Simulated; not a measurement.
## Pt_Si (+1) in a 108-atom cell of SiC (P6_3mc)

Wanted: the geometry of Pt_Si at charge +1 in SiC (P6_3mc), and the states that it brings. We take a cell of 108 host atoms with 1 Si taken out and 1 Pt put in.

Calculated with an electronic-structure code; plane-wave PAW DFT, r2SCAN; relaxation and single points of a defect supercell at fixed charge in a uniform background.

## Step 1: Set-up

The cell holds 108 atoms: 53 Si, 54 C and 1 Pt. Cell: a = 9.236 Å, b = 9.236 Å, c = 15.108 Å, α = 90.0°, β = 90.0°, γ = 120.0°. It derives from SiC (space group P6_3mc). Nearest the centre at fractional (0.667, 0.667, 0.500): Pt101 at 0.00 Å, C71 at 1.89 Å, C107 at 1.89 Å, C59 at 1.89 Å, C104 at 1.89 Å, Si77 at 3.08 Å, Si53 at 3.08 Å, Si5 at 3.08 Å. The cell carries charge +1.

Known beforehand: the electronic dielectric constant, (7.09, 7.09, 7.35), and the static one, (10.43, 10.43, 10.95), computed on the host (DFPT, PBEsol, on the r2SCAN cell), and a cell off the functional's own equilibrium shifts the ionic part.

The cell's shortest repeat is 9.2 Å.

The total moment is held at 1 μB.

## Step 2: Relaxation, r2SCAN

Random displacements of about 0.05 Å break the site symmetry at the start, so that the relaxation can reach a distorted minimum if there is one. Forces are taken at one point at (¼, ¼, ¼). The cell holds 1 electron fewer than the neutral one, with a uniform background that keeps it neutral on the whole. The electron count is odd, so at least one spin is unpaired; this run locks the moment at 1 μB.

File qp1_M1.relax/input.yaml:

```yaml
crystal:
  lattice:
    - [3.07866498, 0.0, 0.0]
    - [-1.53933249, 2.66620208, 0.0]
    - [0.0, 0.0, 15.1078644]
  atoms:
    - { symbol: Si, position: [0.33333333, 0.66666667, 0.8329854] }
    - { symbol: Si, position: [0.66666667, 0.33333333, 0.3329854] }
    - { symbol: Si, position: [0.66666667, 0.33333333, 0.66650102] }
    - { symbol: Si, position: [0.33333333, 0.66666667, 0.16650102] }
    - { symbol: Si, position: [0.0, 0.0, 0.49972248] }
    - { symbol: Si, position: [0.0, 0.0, 0.99972248] }
    - { symbol: C, position: [0.0, 0.0, 0.87436694] }
    - { symbol: C, position: [0.0, 0.0, 0.37436694] }
    - { symbol: C, position: [0.33333333, 0.66666667, 0.70799668] }
    - { symbol: C, position: [0.66666667, 0.33333333, 0.20799668] }
    - { symbol: C, position: [0.66666667, 0.33333333, 0.54152848] }
    - { symbol: C, position: [0.33333333, 0.66666667, 0.04152848] }
  supercell: [3, 3, 1]
  defects: [{ substitution: { at: 100, symbol: Pt } }]
total_charge: 1
basis:
  ecutwfc: 500
  xc_grid: 2
hamiltonian:
  xc: r2scan
  pseudopotentials: { kind: paw, paw: { folder: soft_1 } }
kpoints:
  mp_grid: { grid: [1, 1, 1], shift: [0.25, 0.25, 0.25] }
magnetization:
  spin_polarized: true
  initial_magnetization: 1
  spin_locking: { lock_magnetization: hard }
scf:
  occupations: { method: fixed }
  max_iter: 80
output:
  forces: true
  charged_corrections:
    epsilon: [7.09, 7.09, 7.35]
    static_epsilon: [10.43, 10.43, 10.95]
relax:
  f_tol: 0.02
  max_steps: 80
  random_displacement: { amplitude: 0.05, seed: 4099 }
checkpoint:
  write: "../qp1_M1.relax.run"
  compress: false
  write_wavefunctions: true
  write_every: 100000
```

Command:

```
dft run input.yaml --threads 4 --pin off --max-ram 15073MiB --backend cpu --events-out ev --progress --plain --runs-dir out
```

Numbers of over 12 decimals in the logs are rounded to 6 here.

The log of the run:

```text
[... repeated set-up lines and file paths are left out, and long positions are rounded to six places ...]
Warning: This run holds its total moment fixed (magnetization.spin_locking.lock_magnetization: hard) and mixes its density by anderson or broyden (scf.mixing.algorithm, typed or taken by auto). [...]
Engine: dft, aarch64-unknown-linux-gnu
Pseudopotentials: kind: paw
Pseudopotential: Si, paw, valence charge 4, recommended cutoff 500 eV (meta_gga), soft_1/Si.paw
Pseudopotential: C, paw, valence charge 4, recommended cutoff 500 eV (meta_gga), soft_1/C.paw
Pseudopotential: Pt, paw, valence charge 18, recommended cutoff 500 eV (meta_gga), soft_1/Pt.paw
Functional definition: r2SCAN
  parameter k0 = 0.174
  parameter k1 = 0.065
  parameter a1 = 4.9479
  exchange = r2scan_x(k0 = k0, k1 = k1, a1 = a1)
  correlation = r2scan_c
Crystal: 108 atoms, lattice volume = 1116.095 Å³
Basis set: ecut = 500 eV, 28399 PW (Γ), exchange–correlation on 144×144×240 points (8 copies of the dense FFT grid, shifted against one another)
Bands: 331, of which v1, the nominal top of the filled ones, is band 223 counted from 1 (222 counted from 0)
Symmetry: 1 space group operations
k-points: 1
Non-local potential: Si, projectors of the file, l = 0: 2, l = 1: 2, l = 2: 1
Non-local potential: C, projectors of the file, l = 0: 2, l = 1: 2, l = 2: 1
Non-local potential: Pt, projectors of the file, l = 0: 3, l = 1: 2, l = 2: 2, l = 3: 1
PAW form: soft (Blöchl's): semilocal exchange-correlation on the pseudo side does not see the compensation charge
PAW frozen core: Si, regenerated for the run's functional (the file was generated under x = pbe(κ = 0.804, μ = 0.219515), c = pbe(β = 0.066725))
PAW frozen core: C, regenerated for the run's functional (the file was generated under x = pbe(κ = 0.804, μ = 0.219515), c = pbe(β = 0.066725))
PAW frozen core: Pt, regenerated for the run's functional (the file was generated under x = pbe(κ = 0.804, μ = 0.219515), c = pbe(β = 0.066725))
PAW one-centre angular grid: Si, 302 points (default); XC on 160 Gauss nodes
PAW one-centre angular grid: C, 302 points (default); XC on 219 of its mesh's 2255 points in the sphere
PAW one-centre angular grid: Pt, 590 points (default); XC on 160 Gauss nodes
Initial density: superposition of atomic densities (chi_scale 0.1, normalization cell)
Starting moments: Σ|m| = 1 μB on 108 of 108 sites
Initial wavefunctions: pseudopotential atomic-orbital guess
Functional: x = r2scan, c = r2scan; τ floored in thin density (d = 2e-4 eV/Å³)
SCF iter   1: F=—  HF=-60113.373596 eV  |F-HF|=—  |Δ(HF+E_count)|=         —  Δρ=7.49e-2 (↑7.38e-2 ↓7.49e-2)  dr2=3.16e2  dr2_τ=7.88e0  dr2_m=6.87e-2  M=1.000 μB ∫|m|=1.007 μB  β_m=1.20  ethr=3.10e-3  ⟨swp⟩=5.0  Hψ=2254  notcnv=0  defer=212
preconditioner: auto → Resta (q_TF=auto, 2.341 Å⁻¹)  ε∞=3.9  [insulator: Δε(μ)=0.133 eV  Ē_g=13.649 eV  n_scr=244 (ndim 8)  ℏωp=23.2 eV  f_vac=0.000  ε∞_Penn≈3.9]
spin=Collinear: Resta preconditioning applied to the charge; magnetization (m = ρ↑ − ρ↓) channel mixes plain (no charge-response kernel on spin).
SCF iter   2: F=—  HF=-60051.938750 eV  |F-HF|=—  |Δ(HF+E_count)|=    6.14e1  Δρ=4.21e-2 (↑4.21e-2 ↓4.19e-2)  dr2=9.39e1  dr2_τ=6.53e-1  dr2_m=1.11e-2  M=1.000 μB ∫|m|=1.098 μB  β_m=1.20  ethr=3.10e-3  ⟨swp⟩=3.0  Hψ=1140  notcnv=0  defer=212  κ⁻¹=1.0e0(r=1)
SCF iter   3: F=—  HF=-60034.832589 eV  |F-HF|=—  |Δ(HF+E_count)|=    1.71e1  Δρ=1.78e-2 (↑1.76e-2 ↓1.78e-2)  dr2=1.16e1  dr2_τ=7.90e-2  dr2_m=7.61e-3  M=1.000 μB ∫|m|=1.195 μB  β_m=1.20  ethr=3.10e-3  ⟨swp⟩=3.0  Hψ=1117  notcnv=0  defer=212  κ⁻¹=8.6e-2(r=2)
SCF iter   4: F=—  HF=-60035.309635 eV  |F-HF|=—  |Δ(HF+E_count)|=   4.77e-1  Δρ=1.04e-2 (↑1.04e-2 ↓1.04e-2)  dr2=2.83e0  dr2_τ=1.61e-2  dr2_m=9.65e-4  M=1.000 μB ∫|m|=1.172 μB  β_m=1.20  ethr=2.61e-3  ⟨swp⟩=3.0  Hψ=1095  notcnv=0  defer=212  κ⁻¹=7.7e-3(r=3)
SCF iter   5: F=—  HF=-60035.740023 eV  |F-HF|=—  |Δ(HF+E_count)|=   4.30e-1  Δρ=4.54e-3 (↑4.54e-3 ↓4.51e-3)  dr2=5.65e-1  dr2_τ=4.65e-3  dr2_m=2.31e-4  M=1.000 μB ∫|m|=1.155 μB  β_m=1.20  ethr=6.37e-4  ⟨swp⟩=2.0  Hψ=465  notcnv=0  defer=213  κ⁻¹=1.3e-3(r=4)
SCF iter   6: F=—  HF=-60035.825378 eV  |F-HF|=—  |Δ(HF+E_count)|=   8.54e-2  Δρ=7.72e-4 (↑7.51e-4 ↓7.72e-4)  dr2=1.90e-2  dr2_τ=2.04e-4  dr2_m=2.18e-4  M=1.000 μB ∫|m|=1.153 μB  β_m=1.20  ethr=1.27e-4  ⟨swp⟩=3.0  Hψ=901  notcnv=0  defer=213  κ⁻¹=9.5e-5(r=5)
SCF iter   7: F=—  HF=-60035.829067 eV  |F-HF|=—  |Δ(HF+E_count)|=   3.69e-3  Δρ=5.29e-4 (↑5.28e-4 ↓5.29e-4)  dr2=6.94e-3  dr2_τ=6.41e-5  dr2_m=1.33e-5  M=1.000 μB ∫|m|=1.153 μB  β_m=1.20  ethr=4.26e-6  ⟨swp⟩=2.5  Hψ=809  notcnv=0  defer=213  κ⁻¹=2.1e-5(r=6)
SCF iter   8: F=—  HF=-60035.830312 eV  |F-HF|=—  |Δ(HF+E_count)|=   1.24e-3  Δρ=2.53e-4 (↑2.50e-4 ↓2.53e-4)  dr2=1.44e-3  dr2_τ=1.47e-5  dr2_m=1.19e-5  M=1.000 μB ∫|m|=1.153 μB  β_m=1.20  ethr=1.56e-6  ⟨swp⟩=3.0  Hψ=1105  notcnv=0  defer=213  κ⁻¹=3.6e-6(r=7)
SCF iter   9: F=—  HF=-60035.831048 eV  |F-HF|=—  |Δ(HF+E_count)|=   7.37e-4  Δρ=6.66e-5 (↑6.66e-5 ↓6.65e-5)  dr2=1.62e-4  dr2_τ=1.12e-6  dr2_m=1.90e-6  M=1.000 μB ∫|m|=1.153 μB  β_m=1.20  ethr=3.25e-7  ⟨swp⟩=2.5  Hψ=1011  notcnv=0  defer=213  κ⁻¹=8.3e-7(r=8)
SCF iter  10: F=—  HF=-60035.831103 eV  |F-HF|=—  |Δ(HF+E_count)|=   5.45e-5  Δρ=2.43e-5 (↑2.30e-5 ↓2.43e-5)  dr2=1.68e-5  dr2_τ=2.13e-7  dr2_m=3.81e-7  M=1.000 μB ∫|m|=1.153 μB  β_m=1.20  ethr=3.63e-8  ⟨swp⟩=2.0  Hψ=875  notcnv=0  defer=213  κ⁻¹=2.9e-7(r=8)
SCF iter  11: F=-60035.831098 eV  HF=-60035.831100 eV  |F-HF|=1.94e-6  |Δ(HF+E_count)|=   2.71e-6  Δρ=1.33e-5 (↑1.33e-5 ↓1.32e-5)  dr2=5.20e-6  dr2_τ=3.84e-8  dr2_m=3.64e-8  M=1.000 μB ∫|m|=1.153 μB  ethr=2.25e-9  ⟨swp⟩=4.0  Hψ=1562  notcnv=0
SCF 1 converged in 11 iterations: F = -60035.831098 eV  dr2 = 5.20e-6
  greatest PAW one-centre occupation: 1.000 electrons in one spin orbital (limit 2), on the Pt atom at site 100 (counted from 0), in its partial waves of l = 0
relax step   1: F+E_penalty+E_count = -60035.83109818 eV  Δ(F+E_penalty+E_count) = +0.000e0 eV  max|allowed force component| = 3.734e0 eV/Å  Δτ_max = 0.0000 Å  (11 SCF iters, dr2 threshold 1.00e-5 eV, accepted)
[... the SCF cycles and remarks between the steps are left out from here to the last step ...]
relax step   2: F+E_penalty+E_count = -60039.37571896 eV  Δ(F+E_penalty+E_count) = -3.545e0 eV  max|allowed force component| = 1.292e0 eV/Å  Δτ_max = 0.1239 Å  (8 SCF iters, dr2 threshold 1.00e-4 eV, accepted)
[...]
SCF iter   2: F=—  HF=-60040.325491 eV  |F-HF|=—  |Δ(HF+E_count)|=   1.92e-4  Δρ=3.68e-5 (↑3.56e-5 ↓3.68e-5)  dr2=3.61e-5  dr2_τ=2.94e-7  dr2_m=1.90e-7  M=1.000 μB ∫|m|=1.155 μB  β_m=1.20  ethr=1.87e-8  ⟨swp⟩=2.0  Hψ=1122  notcnv=0  defer=203  κ⁻¹=1.0e0(r=1)
SCF iter   3: F=—  HF=-60040.325490 eV  |F-HF|=—  |Δ(HF+E_count)|=   6.32e-7  Δρ=2.38e-5 (↑2.38e-5 ↓2.33e-5)  dr2=1.21e-5  dr2_τ=1.89e-7  dr2_m=8.01e-8  M=1.000 μB ∫|m|=1.155 μB  β_m=1.20  ethr=8.12e-9  ⟨swp⟩=1.5  Hψ=680  notcnv=0  defer=203  κ⁻¹=5.1e-2(r=2)
SCF iter   4: F=—  HF=-60040.325491 eV  |F-HF|=—  |Δ(HF+E_count)|=   9.10e-7  Δρ=1.23e-5 (↑1.23e-5 ↓1.14e-5)  dr2=3.20e-6  dr2_τ=4.11e-8  dr2_m=2.01e-8  M=1.000 μB ∫|m|=1.155 μB  β_m=1.20  ethr=2.72e-9  ⟨swp⟩=2.0  Hψ=901  notcnv=0  defer=203  κ⁻¹=4.1e-3(r=3)
SCF iter   5: F=—  HF=-60040.325492 eV  |F-HF|=—  |Δ(HF+E_count)|=   3.39e-7  Δρ=4.51e-6 (↑3.68e-6 ↓4.51e-6)  dr2=3.56e-7  dr2_τ=4.77e-9  dr2_m=1.38e-8  M=1.000 μB ∫|m|=1.155 μB  β_m=1.20  ethr=7.20e-10  ⟨swp⟩=2.0  Hψ=905  notcnv=0  defer=203  κ⁻¹=7.3e-4(r=4)
SCF iter   6: F=—  HF=-60040.325492 eV  |F-HF|=—  |Δ(HF+E_count)|=   1.58e-7  Δρ=1.98e-6 (↑1.70e-6 ↓1.98e-6)  dr2=8.90e-8  dr2_τ=1.29e-9  dr2_m=4.34e-9  M=1.000 μB ∫|m|=1.155 μB  β_m=1.20  ethr=2.25e-11  ⟨swp⟩=4.0  Hψ=1841  notcnv=0  κ⁻¹=3.1e-4(r=5)
SCF iter   7: F=-60040.325492 eV  HF=-60040.325492 eV  |F-HF|=4.48e-9  |Δ(HF+E_count)|=   4.07e-8  Δρ=7.63e-7 (↑7.32e-7 ↓7.63e-7)  dr2=1.48e-8  dr2_τ=1.94e-10  dr2_m=1.49e-10  M=1.000 μB ∫|m|=1.155 μB  ethr=2.00e-11  ⟨swp⟩=4.0  Hψ=1809  notcnv=0
SCF 7 converged in 7 iterations: F = -60040.325492 eV  dr2 = 1.48e-8
relax step   7: F+E_penalty+E_count = -60040.32549174 eV  Δ(F+E_penalty+E_count) = -7.167e-5 eV  max|allowed force component| = 4.802e-3 eV/Å  Δτ_max = 0.0020 Å  (7 SCF iters, accepted)
NSCF: frozen V_eff on 1 k-points
the band table was solved once a step of the walk had ended and its energy, with any forces and stress, was formed, with the checks that follow a solve (3516 applications of the Hamiltonian). They found nothing against the state; [...]
iter 1 solved again at ethr=3.31e-12 eV; its pass at ethr=3.10e-3 eV (dr2=1.47e-8 eV) is discarded
SCF iter   1: F=—  HF=-60040.325492 eV  |F-HF|=—  |Δ(HF+E_count)|=         —  Δρ=7.63e-7 (↑7.32e-7 ↓7.63e-7)  dr2=1.48e-8  dr2_τ=1.94e-10  dr2_m=1.49e-10  M=1.000 μB ∫|m|=1.155 μB  β_m=1.20  ethr=3.31e-12  ⟨swp⟩=1.0  Hψ=1840  notcnv=0
SCF iter   2: F=-60040.325492 eV  HF=-60040.325492 eV  |F-HF|=3.55e-9  |Δ(HF+E_count)|=   3.30e-9  Δρ=5.53e-7 (↑5.42e-7 ↓5.53e-7)  dr2=7.79e-9  dr2_τ=9.41e-11  dr2_m=2.56e-11  M=1.000 μB ∫|m|=1.155 μB  ethr=3.31e-12  ⟨swp⟩=2.5  Hψ=1116  notcnv=0
SCF 8 converged in 2 iterations: F = -60040.325492 eV  dr2 = 7.79e-9
NSCF: frozen V_eff on 1 k-points
the band table was solved once a step of the walk had ended and its energy, with any forces and stress, was formed, with the checks that follow a solve (2124 applications of the Hamiltonian). They found nothing against the state; [...]
SCF converged after 2 iterations
Stability not checked: this state was not tested for a lower state beside it, because the mixer in use, unlike msr1, does not test its closes by its own steps (another_mixer; see scf.mixing.algorithm and scf.lower_state_search)
Magnetization: 1.0000 μB (223.0000 up, 222.0000 down)
Absolute magnetization: 1.1605 μB (∫|ρ↑−ρ↓|, with the PAW one-centre terms)
Spin contamination: 0.0047 ħ² per cell (⟨S²⟩ above its minimum at these occupations)
Per-site moments (μB) at R_I (Å): [(2.076960587457574e-5, 0.775397), (9.316117025330571e-5, 0.775239), (-0.000255847, 0.775483), [... 105 left out ...]
Free energy (F): -60040.325492 eV
Harris-Foulkes:  -60040.325492 eV  (|F-HF|=3.55e-9)
Internal energy: -60040.325492 eV  (E = F + TS)
E sigma→0 (E₀):  -60040.325492 eV
Fermi energy:    10.114488 (↑ 10.114488, ↓ 9.276307) eV
--- Per-component energies (eV) ---
  E_band       = 1018.790201
  E_kinetic    = 7749.411896
  E_local      = -8584.263562  (includes V_loc(G=0)·N_el)
  E_nonlocal   = 2564.515106
  E_hartree    = 3203.741107
  E_xc         = -5634.958547
  E_vxc        = -6596.108662  (∫ρ·V_xc dr)
  E_paw        = -42465.872568  (= ΣΔE_a)
  E_vpaw       = -835.213055  (= ΣTr[D̂ρ^β])
  E_aug_tail   = 0.001553  (compensation charges beyond the density's cutoff)
  E_vtau       = 312.964518  (kinetic-family band-sum trace: ∫τ·v_τ [+ j·A + Jᵃ·Aᵃ] dr)
  E_ewald      = -16867.280115
  E_core_change = -5.620361  (= ΣΔE_core)
  E_smearing   = -0.000000  (= −TS)
  E_closure    = -0.000000  (closes the sum)
  E_deformation_potential = 18.247239  (in the stress; not in F)
  Σ components = -60040.325492   (vs F -60040.325492, Δ=0.00e0)
--- Forces (eV/Å), atoms counted from 1 ---
  atom   1  Si     0.00004197    -0.00048845    -0.00058472
  atom   2  Si    -0.00000900     0.00013432    -0.00088249
  [... 2 atoms left out ...]
  atom   5  Si    -0.00054433     0.00141017    -0.00151617
  [... 47 atoms left out ...]
  atom  53  Si     0.00078582    -0.00090354    -0.00073109
  [... 5 atoms left out ...]
  atom  59  C      0.00300316    -0.00322444     0.00029132
  [... 5 atoms left out ...]
  atom  65  Si    -0.00018719    -0.00089680    -0.00110785
  [... 5 atoms left out ...]
  atom  71  C      0.00154308     0.00310014    -0.00107476
  [... 5 atoms left out ...]
  atom  77  Si    -0.00122142    -0.00020038     0.00031212
  [... 11 atoms left out ...]
  atom  89  Si    -0.00332046    -0.00003583     0.00002774
  [... 11 atoms left out ...]
  atom 101  Pt     0.00240227     0.00176055    -0.00543118
  [... 2 atoms left out ...]
  atom 104  C     -0.00211770    -0.00247658     0.00163892
  [... 2 atoms left out ...]
  atom 107  C     -0.00395048     0.00002173     0.00137528
  [... 1 atom left out ...]
  max |Σ_I F_I| component: 6.65e-2 eV/Å
--- Charged-cell corrections in eV (Makov–Payne, q = +1.000 e, ε = [10.430, 10.430, 10.950]) ---
  F (periodic)     = -60040.325492  (uncorrected; the corrections below are reported, never added to it)
  E_corr1          = +0.166523  (monopole, q²α_M/2ε̄L, of the cell on which ε is isotropic)
  F Makov-Payne    = -60040.158969  (F + E_corr1; no measured alignment; for a localised charge, not one spread in a band: unchecked)
  no potential alignment in this run, which stands beside a crystal: run the host's input off dft write-host-input, and read the two finished runs by dft place-levels (neither reads a slab, a wire or a sheet, whose cell leaves a vacuum)
--- Band table (eV) ---
  k-point 0 ↑: bands = ["-91.9040", "-45.5348", "-45.4879", "-45.4470", [... 323 left out ...] "18.3101", "18.3562", "18.3862", "18.4070"]
  k-point 0 ↓: bands = ["-91.7089", "-45.4496", "-45.1896", "-45.1477", [... 323 left out ...] "18.3210", "18.3669", "18.3963", "18.4167"]
--- Relaxed structure (7 steps of the walk, 6 accepted, 0 SCFs on fresh bases) ---
  F+E_penalty+E_count = -60040.32549174 eV   max|allowed force component| = 4.802e-3 eV/Å
  atoms:
    - { symbol: Si, position: [0.111251, 0.222022, 0.833425] }
    - { symbol: Si, position: [0.221666, 0.111256, 0.332231] }
    [... 2 atoms left out ...]
    - { symbol: Si, position: [0.003437, 0.005355, 0.499438] }
    [... 47 atoms left out ...]
    - { symbol: Si, position: [0.327998, 0.329901, 0.499254] }
    [... 5 atoms left out ...]
    - { symbol: C, position: [0.542226, 0.426536, 0.544015] }
    [... 5 atoms left out ...]
    - { symbol: Si, position: [0.328586, 0.664088, 0.498904] }
    [... 5 atoms left out ...]
    - { symbol: C, position: [0.548410, 0.785175, 0.544831] }
    [... 5 atoms left out ...]
    - { symbol: Si, position: [0.669344, 0.004863, 0.498926] }
    [... 11 atoms left out ...]
    - { symbol: Si, position: [0.666745, 0.331548, 0.498806] }
    [... 11 atoms left out ...]
    - { symbol: Pt, position: [0.667438, 0.666096, 0.501757] }
    [... 2 atoms left out ...]
    - { symbol: C, position: [0.665744, 0.666447, 0.367313] }
    [... 2 atoms left out ...]
    - { symbol: C, position: [0.907062, 0.791516, 0.544484] }
    [... 1 atom left out ...]
```

Run time: 9.6 min. Hardware: 4 threads of Arm Neoverse V1, shared host; peak memory 5.4 GiB.

Step by step:

| step | energy less that of the first step (eV) | largest force component (eV/Å) |
| --- | --- | --- |
| 1 | 0.0000 | 3.7338 |
| 2 | -3.5446 | 1.2918 |
| 3 | -4.4663 | 0.3632 |
| 4 | -4.4605 | 0.3016 |
| 5 | -4.4938 | 0.0969 |
| 6 | -4.4943 | 0.0269 |
| 7 | -4.4944 | 0.0048 |

Relaxation step 4 was tried and not accepted.

The atoms that moved most (Å, from the sites as typed, ahead of the random displacement, the mean shift of all atoms taken out):

| atom | dx | dy | dz | length |
| --- | --- | --- | --- | --- |
| C107 | 0.108 | 0.109 | 0.041 | 0.158 |
| C59 | -0.037 | -0.145 | 0.034 | 0.153 |
| C71 | -0.097 | 0.058 | 0.046 | 0.122 |
| C104 | -0.004 | -0.003 | -0.110 | 0.110 |
| Si63 | -0.001 | 0.003 | 0.055 | 0.055 |
| Si50 | -0.012 | -0.039 | -0.024 | 0.047 |
| Si62 | -0.034 | 0.018 | -0.021 | 0.044 |
| Si99 | 0.008 | 0.014 | 0.041 | 0.044 |

The largest force component ends at 0.0048 eV/Å, within the tolerance of 0.02 eV/Å. The energy fell by 4.49 eV, counted from the randomly displaced start.

Neighbours of Pt101 at the end:

| atom | distance (Å) |
| --- | --- |
| C71 | 2.013 |
| C59 | 2.020 |
| C107 | 2.023 |
| C104 | 2.031 |
| Si29 | 3.084 |
| Si89 | 3.087 |
| Si51 | 3.095 |
| Si99 | 3.098 |
| Si63 | 3.116 |
| Si5 | 3.119 |
| Si77 | 3.120 |
| Si53 | 3.120 |
| Si65 | 3.121 |
| Si98 | 3.137 |
| Si50 | 3.144 |
| Si62 | 3.153 |

[end of part 1 of 2]

[Logs are printed without paths, hosts, clocks, repeated set-up lines and the standing remarks that a program may print on its own settings, such as how far it seeks lower states.]

[Hosts, paths, dates, database ids (printed as entryN), source tags and the programs' standing remarks are cut or masked in the printed files.]

[A defect's name tells the site on which it was built; relaxed atoms can leave that site.]

[For some hosts the program warned that the k-mesh of the response run may be too coarse for force constants and the static dielectric constant; such warnings are not shown here.]
